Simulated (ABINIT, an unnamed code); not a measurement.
# AlN (P6_3mc): response to strain, field and displacements, part 2 of 4

Wanted: the second derivatives of the energy of AlN (P6_3mc) by strain, field and displacement.

ABINIT 10.8.3; DFT LDA, scalar-relativistic, plane waves, PseudoDojo norm-conserving pseudopotentials.

So far. Step 5 (Linear response at Γ): The acoustic modes at Γ come out as far as 0.4 cm⁻¹ from zero, where they should vanish, a small numerical error; the Born charges miss their sum rule by 0.0014 e, which is good. The relaxed cell has a = 3.082, c = 4.934 Å (conventional setting).

The database entry behind the starting cell differs from later determinations by our own check (inner coordinate u about 0.002 short), so it need not match the best structure at ambient conditions.

## (6) Modes with the sum rule

anaddb reads the merged derivatives, imposes the acoustic sum rule and charge neutrality, and adds the LO-TO term along chosen directions. Relaxed-ion constants follow from the clamped ones, the internal strain and the force constants.

anaddb.abi reads:

```
ddb_filepath "gamma_DDB"
output_file "anaddb.abo"
outdata_prefix "anaddb"
asr 1
chneut 1
enunit 2
eivec 1
nph1l 1
qph1l 0.0 0.0 0.0 1.0
dieflag 3
nph2l 3
qph2l 
    1.0 0.0 0.0 0.0
    0.0 0.0 1.0 0.0
    1.0 1.0 1.0 0.0
elaflag 3
instrflag 1
piezoflag 3
```

mrgddb.in reads:

```
gamma_DDB
merged
2
dfpt_gammao_DS2_DDB
gso_DDB
```

Command:

```
mrgddb < mrgddb.in > mrgddb.log
OMP_NUM_THREADS=1 anaddb anaddb.abi > anaddb.log
```

anaddb.abo, the main output file:

```text
[banners, grids, parts of the stress and lines that vanish by symmetry left out]
-outvars_anaddb: echo values of input variables ----------------------

 Flags :
[...]
Dielectric Tensor and Effective Charges
[...]
Effective charge tensors after
[...]
Phonon wavevector (reduced coordinates) :  0.00000  0.00000  0.00000
 Phonon energies in Hartree :
[...]
Phonon energies in meV     :
-  0.000000E+00  0.000000E+00  0.000000E+00  2.995751E+01  2.995751E+01
-  6.874282E+01  7.744527E+01  8.335453E+01  8.335453E+01  8.466688E+01
-  8.466688E+01  9.124164E+01
 Phonon frequencies in cm-1    :
-  0.000000E+00  0.000000E+00  0.000000E+00  2.416236E+02  2.416236E+02
-  5.544483E+02  6.246382E+02  6.722996E+02  6.722996E+02  6.828844E+02
-  6.828844E+02  7.359135E+02
 Phonon frequencies in Thz     :
-  0.000000E+00  0.000000E+00  0.000000E+00  7.243694E+00  7.243694E+00
-  1.662194E+01  1.872618E+01  2.015504E+01  2.015504E+01  2.047236E+01
-  2.047236E+01  2.206213E+01
 Phonon energies in Kelvin  :
-  0.000000E+00  0.000000E+00  0.000000E+00  3.476425E+02  3.476425E+02
-  7.977273E+02  8.987151E+02  9.672892E+02  9.672892E+02  9.825183E+02
-  9.825183E+02  1.058815E+03
[...]
-  1  0.00000000E+00  0.00000000E+00 -2.58687299E-03
-     0.00000000E+00  0.00000000E+00  0.00000000E+00
-  2  0.00000000E+00  0.00000000E+00 -2.58687299E-03
-     0.00000000E+00  0.00000000E+00  0.00000000E+00
-  3  0.00000000E+00  0.00000000E+00 -2.58687304E-03
-     0.00000000E+00  0.00000000E+00  0.00000000E+00
-  4  0.00000000E+00  0.00000000E+00 -2.58687304E-03
-     0.00000000E+00  0.00000000E+00  0.00000000E+00
[...]
-  1  0.00000000E+00  2.58687296E-03  0.00000000E+00
-     0.00000000E+00  0.00000000E+00  0.00000000E+00
-  2  0.00000000E+00  2.58687296E-03  0.00000000E+00
-     0.00000000E+00  0.00000000E+00  0.00000000E+00
-  3  0.00000000E+00  2.58687308E-03  0.00000000E+00
-     0.00000000E+00  0.00000000E+00  0.00000000E+00
-  4  0.00000000E+00  2.58687308E-03  0.00000000E+00
-     0.00000000E+00  0.00000000E+00  0.00000000E+00
[...]
-  1  2.58687296E-03  0.00000000E+00  0.00000000E+00
-     0.00000000E+00  0.00000000E+00  0.00000000E+00
-  2  2.58687296E-03  0.00000000E+00  0.00000000E+00
-     0.00000000E+00  0.00000000E+00  0.00000000E+00
-  3  2.58687308E-03  0.00000000E+00  0.00000000E+00
-     0.00000000E+00  0.00000000E+00  0.00000000E+00
-  4  2.58687308E-03  0.00000000E+00  0.00000000E+00
-     0.00000000E+00  0.00000000E+00  0.00000000E+00
[...]
-  1  0.00000000E+00 -2.68502856E-03  0.00000000E+00
-     0.00000000E+00  0.00000000E+00  0.00000000E+00
-  2  0.00000000E+00  2.68502856E-03  0.00000000E+00
-     0.00000000E+00  0.00000000E+00  0.00000000E+00
[...]
-     1         -0.000000    -0.000000     0.000000     0.000000
-     2         -0.000000    -0.000000    -0.000000     0.000000
-     3         -0.000000     0.000000    -0.000000     0.000000
-     4         -0.000000     0.000000     0.000000     0.000000
-     5          0.000000    -0.000000    -0.000000     0.000000
[...]
-     8         -0.000000     0.000000    -0.000000     0.000000
[...]
-   1     Real    0.0000E+00  0.0000E+00  0.0000E+00  0.0000E+00  0.0000E+00  0.0000E+00  0.0000E+00
[...]
-   2     Real    0.0000E+00  0.0000E+00  0.0000E+00  0.0000E+00  0.0000E+00  0.0000E+00  0.0000E+00
[...]
-   3     Real    0.0000E+00  0.0000E+00  0.0000E+00  0.0000E+00  0.0000E+00  0.0000E+00  0.0000E+00
[...]
-   4     Real    0.0000E+00  0.0000E+00  0.0000E+00  0.0000E+00  0.0000E+00  0.0000E+00  0.0000E+00
[...]
-   5     Real    0.0000E+00  0.0000E+00  0.0000E+00  0.0000E+00  0.0000E+00  0.0000E+00  0.0000E+00
[...]
-   8     Real    0.0000E+00  0.0000E+00  0.0000E+00  0.0000E+00  0.0000E+00  0.0000E+00  0.0000E+00
[...]
-   9     Real    0.0000E+00  0.0000E+00  0.0000E+00  0.0000E+00  0.0000E+00  0.0000E+00  0.0000E+00
[...]
-  10     Real    0.0000E+00  7.4875E-04  0.0000E+00 -1.4343E-09  0.0000E+00  0.0000E+00  7.4875E-04
[...]
-  11     Real    7.4875E-04  0.0000E+00  0.0000E+00  1.4343E-09  0.0000E+00  0.0000E+00  7.4875E-04
[...]
Phonon at Gamma, with non-analyticity in the
[...]
Phonon energies in Hartree :
[...]
Phonon energies in meV     :
[...]
-  9.124164E+01  1.140856E+02
 Phonon frequencies in cm-1    :
[...]
-  7.359135E+02  9.201628E+02
 Phonon frequencies in Thz     :
[...]
-  2.206213E+01  2.758579E+01
 Phonon energies in Kelvin  :
[...]
-  1.058815E+03  1.323909E+03
[...]
Phonon at Gamma, with non-analyticity in the
[...]
Phonon energies in Hartree :
[...]
Phonon energies in meV     :
[...]
-  9.124164E+01  1.109446E+02
 Phonon frequencies in cm-1    :
[...]
-  7.359135E+02  8.948285E+02
 Phonon frequencies in Thz     :
[...]
-  2.206213E+01  2.682628E+01
 Phonon energies in Kelvin  :
[...]
-  1.058815E+03  1.287459E+03
[...]
-  4  0.00000000E+00 -2.58687308E-03  0.00000000E+00
-     0.00000000E+00  0.00000000E+00  0.00000000E+00
[...]
-  1  2.58687296E-03  0.00000000E+00  0.00000000E+00
-     0.00000000E+00  0.00000000E+00  0.00000000E+00
-  2  2.58687296E-03  0.00000000E+00  0.00000000E+00
-     0.00000000E+00  0.00000000E+00  0.00000000E+00
-  3  2.58687308E-03  0.00000000E+00  0.00000000E+00
-     0.00000000E+00  0.00000000E+00  0.00000000E+00
-  4  2.58687308E-03  0.00000000E+00  0.00000000E+00
-     0.00000000E+00  0.00000000E+00  0.00000000E+00
[...]
-  1  0.00000000E+00 -2.68502856E-03  0.00000000E+00
-     0.00000000E+00  0.00000000E+00  0.00000000E+00
[...]
Phonon at Gamma, with non-analyticity in the
[...]
Phonon energies in Hartree :
[...]
Phonon energies in meV     :
-  0.000000E+00  0.000000E+00  0.000000E+00  2.995751E+01  2.995751E+01
-  6.874282E+01  7.982172E+01  8.335453E+01  8.335453E+01  8.466688E+01
-  9.124164E+01  1.131435E+02
 Phonon frequencies in cm-1    :
-  0.000000E+00  0.000000E+00  0.000000E+00  2.416236E+02  2.416236E+02
-  5.544483E+02  6.438056E+02  6.722996E+02  6.722996E+02  6.828844E+02
-  7.359135E+02  9.125638E+02
 Phonon frequencies in Thz     :
-  0.000000E+00  0.000000E+00  0.000000E+00  7.243694E+00  7.243694E+00
-  1.662194E+01  1.930081E+01  2.015504E+01  2.015504E+01  2.047236E+01
-  2.206213E+01  2.735797E+01
 Phonon energies in Kelvin  :
-  0.000000E+00  0.000000E+00  0.000000E+00  3.476425E+02  3.476425E+02
-  7.977273E+02  9.262926E+02  9.672892E+02  9.672892E+02  9.825183E+02
-  1.058815E+03  1.312976E+03
[...]
-  3  3.72660820E-03  0.00000000E+00  0.00000000E+00
-     0.00000000E+00  0.00000000E+00  0.00000000E+00
-  4 -3.72660820E-03  0.00000000E+00  0.00000000E+00
-     0.00000000E+00  0.00000000E+00  0.00000000E+00
[...]
Direction                     Dielectric constant
[...]
Elastic Tensor (clamped ion) (unit:10^2GP):
[...]
Elastic Tensor (relaxed ion) (unit:10^2GP):
[...]
Calculation of the tensor related to piezoelectric effetc
[...]
Proper piezoelectric constants (clamped ion) (unit:c/m^2)
[...]
Proper piezoelectric constants (relaxed ion) (unit:c/m^2)
[...]
-0.38088699     -0.00000000      0.00000003
      0.00000000     -0.00000000     -0.00000000
-
```

This step gave:

```
mean static dielectric constant      : 8.388
highest mode moved by the LO-TO term : 920.2 cm⁻¹
```

No LO-TO term; unit eigenvectors of the mass-weighted matrix, from anaddb's displacements. The modes at Γ (shares of kinetic energy by element, %):

```csv
mode,frequency (cm⁻¹),Al %,N %
1,0.0,66,34
2,0.0,66,34
3,0.0,66,34
4,241.6,71,29
5,241.6,71,29
6,554.4,100,0
7,624.6,34,66
8,672.3,29,71
9,672.3,29,71
10,682.9,34,66
11,682.9,34,66
12,735.9,0,100
```

Displacements in mode 5 (241.6 cm⁻¹), the largest set to 1:
```
Al1  1.00  0.00  0.00
Al2 -1.00  0.00  0.00
N3  -0.89  0.00  0.00
N4   0.89  0.00  0.00
```

Displacements in mode 11 (682.9 cm⁻¹), the largest set to 1:
```
Al1  0.52  0.00  0.00
Al2  0.52  0.00  0.00
N3  -1.00  0.00  0.00
N4  -1.00  0.00  0.00
```

Static dielectric tensor (ions relaxed, fixed cell):

```
7.90 0.00 0.00
0.00 7.90 0.00
0.00 0.00 9.37
```

C, clamped ions (GPa):

```
476.7 104.0  63.2   0.0   0.0   0.0
104.0 476.7  63.2   0.0   0.0   0.0
 63.2  63.2 472.9   0.0   0.0   0.0
  0.0   0.0   0.0 132.5   0.0   0.0
  0.0   0.0   0.0   0.0 132.5   0.0
  0.0   0.0   0.0   0.0   0.0 186.4
```

C, relaxed ions (GPa):

```
398.4 141.2 108.5   0.0   0.0   0.0
141.2 398.4 108.5   0.0   0.0   0.0
108.5 108.5 372.7   0.0   0.0   0.0
  0.0   0.0   0.0 116.8   0.0   0.0
  0.0   0.0   0.0   0.0 116.8   0.0
  0.0   0.0   0.0   0.0   0.0 128.6
```

Piezoelectric e, clamped ions (C/m²). Tensor:

```csv
field along,xx,yy,zz,yz,xz,xy
x,0,0,0,0,0.3219,0
y,0,0,0,0.3219,0,0
z,0.2417,0.2417,-0.359,0,0,0
```

Piezoelectric e, relaxed ions (C/m²). Tensor:

```csv
field along,xx,yy,zz,yz,xz,xy
x,0,0,0,0,-0.3809,0
y,0,0,0,-0.3809,0,0
z,-0.6928,-0.6928,1.705,0,0,0
```

The rule moves no optical mode by more than 0.1 cm⁻¹.

## (7) Sum rules set otherwise (asr 0)

Without the rule the raw error of the acoustic modes shows.

Changes to anaddb.abi since step 6:

```diff
@@ -3,4 +3,4 @@
 outdata_prefix "anaddb"
-asr 1
-chneut 1
+asr 0
+chneut 0
 enunit 2
```

mrgddb.in is that of step 6.

anaddb.abo, the main output file:

```text
[banners, grids, parts of the stress and lines that vanish by symmetry left out]
-outvars_anaddb: echo values of input variables ----------------------

 Flags :
[...]
Dielectric Tensor and Effective Charges
[...]
Effective charge tensors after
[...]
Phonon wavevector (reduced coordinates) :  0.00000  0.00000  0.00000
 Phonon energies in Hartree :
[...]
Phonon energies in meV     :
- -4.772811E-02 -2.880693E-02 -2.880679E-02  2.995750E+01  2.995750E+01
-  6.874282E+01  7.744524E+01  8.335452E+01  8.335452E+01  8.466687E+01
-  8.466687E+01  9.124161E+01
 Phonon frequencies in cm-1    :
- -3.849532E-01 -2.323436E-01 -2.323424E-01  2.416235E+02  2.416235E+02
-  5.544483E+02  6.246380E+02  6.722995E+02  6.722995E+02  6.828843E+02
-  6.828843E+02  7.359132E+02
 Phonon frequencies in Thz     :
- -1.154061E-02 -6.965485E-03 -6.965451E-03  7.243692E+00  7.243692E+00
-  1.662194E+01  1.872618E+01  2.015503E+01  2.015503E+01  2.047236E+01
-  2.047236E+01  2.206212E+01
 Phonon energies in Kelvin  :
- -5.538618E-01 -3.342906E-01 -3.342889E-01  3.476424E+02  3.476424E+02
-  7.977273E+02  8.987147E+02  9.672890E+02  9.672890E+02  9.825182E+02
-  9.825182E+02  1.058815E+03
[...]
-  1  0.00000000E+00  0.00000000E+00  2.58687206E-03
-     0.00000000E+00  0.00000000E+00  0.00000000E+00
-  2  0.00000000E+00  0.00000000E+00  2.58687206E-03
-     0.00000000E+00  0.00000000E+00  0.00000000E+00
-  3  0.00000000E+00  0.00000000E+00  2.58687484E-03
-     0.00000000E+00  0.00000000E+00  0.00000000E+00
-  4  0.00000000E+00  0.00000000E+00  2.58687484E-03
-     0.00000000E+00  0.00000000E+00  0.00000000E+00
[...]
-  1  0.00000000E+00  2.58687264E-03  0.00000000E+00
-     0.00000000E+00  0.00000000E+00  0.00000000E+00
-  2  0.00000000E+00  2.58687264E-03  0.00000000E+00
-     0.00000000E+00  0.00000000E+00  0.00000000E+00
-  3  0.00000000E+00  2.58687371E-03  0.00000000E+00
-     0.00000000E+00  0.00000000E+00  0.00000000E+00
-  4  0.00000000E+00  2.58687371E-03  0.00000000E+00
-     0.00000000E+00  0.00000000E+00  0.00000000E+00
[...]
-  1  2.58687264E-03  0.00000000E+00  0.00000000E+00
-     0.00000000E+00  0.00000000E+00  0.00000000E+00
-  2  2.58687264E-03  0.00000000E+00  0.00000000E+00
-     0.00000000E+00  0.00000000E+00  0.00000000E+00
-  3  2.58687371E-03  0.00000000E+00  0.00000000E+00
-     0.00000000E+00  0.00000000E+00  0.00000000E+00
-  4  2.58687371E-03  0.00000000E+00  0.00000000E+00
-     0.00000000E+00  0.00000000E+00  0.00000000E+00
[...]
-  1  0.00000000E+00  2.68502822E-03  0.00000000E+00
-     0.00000000E+00  0.00000000E+00  0.00000000E+00
-  2  0.00000000E+00 -2.68502822E-03  0.00000000E+00
-     0.00000000E+00  0.00000000E+00  0.00000000E+00
[...]
-     1          0.000000    -0.000000     0.000683     0.000683
-     2         -0.000000    -0.000580    -0.000000     0.000580
-     3         -0.000580     0.000000     0.000000     0.000580
-     4          0.000000    -0.000000    -0.000000     0.000000
-     5          0.000000     0.000000    -0.000000     0.000000
[...]
-     8         -0.000000     0.000000     0.000000     0.000000
[...]
-   1     Real    0.0000E+00  0.0000E+00  1.2492E-11  0.0000E+00  0.0000E+00  0.0000E+00  1.2492E-11
[...]
-   2     Real    0.0000E+00  9.0138E-12  0.0000E+00  0.0000E+00  0.0000E+00  0.0000E+00  9.0138E-12
[...]
-   3     Real    9.0138E-12  0.0000E+00  0.0000E+00  0.0000E+00  0.0000E+00  0.0000E+00  9.0138E-12
[...]
-   4     Real    0.0000E+00  0.0000E+00  0.0000E+00  0.0000E+00  0.0000E+00  0.0000E+00  0.0000E+00
[...]
-   5     Real    0.0000E+00  0.0000E+00  0.0000E+00  0.0000E+00  0.0000E+00  0.0000E+00  0.0000E+00
[...]
-   8     Real    0.0000E+00  0.0000E+00  0.0000E+00  0.0000E+00  0.0000E+00  0.0000E+00  0.0000E+00
[...]
-   9     Real    0.0000E+00  0.0000E+00  0.0000E+00  0.0000E+00  0.0000E+00  0.0000E+00  0.0000E+00
[...]
-  10     Real    1.0893E-13  7.4880E-04  0.0000E+00 -9.0315E-09  0.0000E+00  0.0000E+00  7.4880E-04
[...]
-  11     Real    7.4880E-04  1.0893E-13  0.0000E+00  9.0315E-09  0.0000E+00  0.0000E+00  7.4880E-04
[...]
Phonon at Gamma, with non-analyticity in the
[...]
Phonon energies in Hartree :
[...]
Phonon energies in meV     :
[...]
-  9.124161E+01  1.140875E+02
 Phonon frequencies in cm-1    :
[...]
-  7.359132E+02  9.201778E+02
 Phonon frequencies in Thz     :
[...]
-  2.206212E+01  2.758624E+01
 Phonon energies in Kelvin  :
[...]
-  1.058815E+03  1.323931E+03
[...]
Phonon at Gamma, with non-analyticity in the
[...]
Phonon energies in Hartree :
[...]
Phonon energies in meV     :
[...]
-  9.124161E+01  1.109423E+02
 Phonon frequencies in cm-1    :
[...]
-  7.359132E+02  8.948097E+02
 Phonon frequencies in Thz     :
[...]
-  2.206212E+01  2.682572E+01
 Phonon energies in Kelvin  :
[...]
-  1.058815E+03  1.287431E+03
[...]
-  4  1.07284979E-06  2.58687349E-03  0.00000000E+00
-     0.00000000E+00  0.00000000E+00  0.00000000E+00
[...]
-  1  2.58687242E-03 -1.07284935E-06  0.00000000E+00
-     0.00000000E+00  0.00000000E+00  0.00000000E+00
-  2  2.58687242E-03 -1.07284935E-06  0.00000000E+00
-     0.00000000E+00  0.00000000E+00  0.00000000E+00
-  3  2.58687349E-03 -1.07284979E-06  0.00000000E+00
-     0.00000000E+00  0.00000000E+00  0.00000000E+00
-  4  2.58687349E-03 -1.07284979E-06  0.00000000E+00
-     0.00000000E+00  0.00000000E+00  0.00000000E+00
[...]
-  1  0.00000000E+00  2.68502822E-03  0.00000000E+00
-     0.00000000E+00  0.00000000E+00  0.00000000E+00
[...]
Phonon at Gamma, with non-analyticity in the
[...]
Phonon energies in Hartree :
[...]
Phonon energies in meV     :
- -4.755411E-02 -2.880686E-02 -2.837639E-02  2.995750E+01  2.995750E+01
-  6.874282E+01  7.982145E+01  8.335452E+01  8.335452E+01  8.466687E+01
-  9.124161E+01  1.131441E+02
 Phonon frequencies in cm-1    :
- -3.835497E-01 -2.323430E-01 -2.288710E-01  2.416235E+02  2.416235E+02
-  5.544483E+02  6.438035E+02  6.722995E+02  6.722995E+02  6.828843E+02
-  7.359132E+02  9.125687E+02
 Phonon frequencies in Thz     :
- -1.149853E-02 -6.965468E-03 -6.861380E-03  7.243692E+00  7.243692E+00
-  1.662194E+01  1.930074E+01  2.015503E+01  2.015503E+01  2.047236E+01
-  2.206212E+01  2.735812E+01
 Phonon energies in Kelvin  :
- -5.518425E-01 -3.342898E-01 -3.292943E-01  3.476424E+02  3.476424E+02
-  7.977273E+02  9.262895E+02  9.672890E+02  9.672890E+02  9.825182E+02
-  1.058815E+03  1.312983E+03
[...]
-  3  3.72660773E-03  0.00000000E+00  0.00000000E+00
-     0.00000000E+00  0.00000000E+00  0.00000000E+00
-  4 -3.72660773E-03  0.00000000E+00  0.00000000E+00
-     0.00000000E+00  0.00000000E+00  0.00000000E+00
[...]
Direction                     Dielectric constant
[...]
Elastic Tensor (clamped ion) (unit:10^2GP):
[...]
Elastic Tensor (relaxed ion) (unit:10^2GP):
[...]
Calculation of the tensor related to piezoelectric effetc
[...]
Proper piezoelectric constants (clamped ion) (unit:c/m^2)
[...]
Proper piezoelectric constants (relaxed ion) (unit:c/m^2)
[...]
-0.38088699     -0.00000000      0.00000003
      0.00000000     -0.00000000     -0.00000000
-
```

Zone-centre frequencies as printed; negative means imaginary. Modes:

```csv
mode,frequency (cm⁻¹)
1,-0.38
2,-0.23
3,-0.23
4,241.6
5,241.6
6,554.5
7,624.6
8,672.3
9,672.3
10,682.9
11,682.9
12,735.9
```

(Continued in part 3 of 4.)

[Host names and launcher messages were left out of these logs when they were recorded.]

[Logs are printed without paths, hosts, clocks, repeated set-up lines and the standing remarks that a program may print on its own settings, such as how far it seeks lower states.]

[Hosts, paths, dates, database ids (printed as entryN), source tags and the programs' standing remarks are cut or masked in the printed files.]
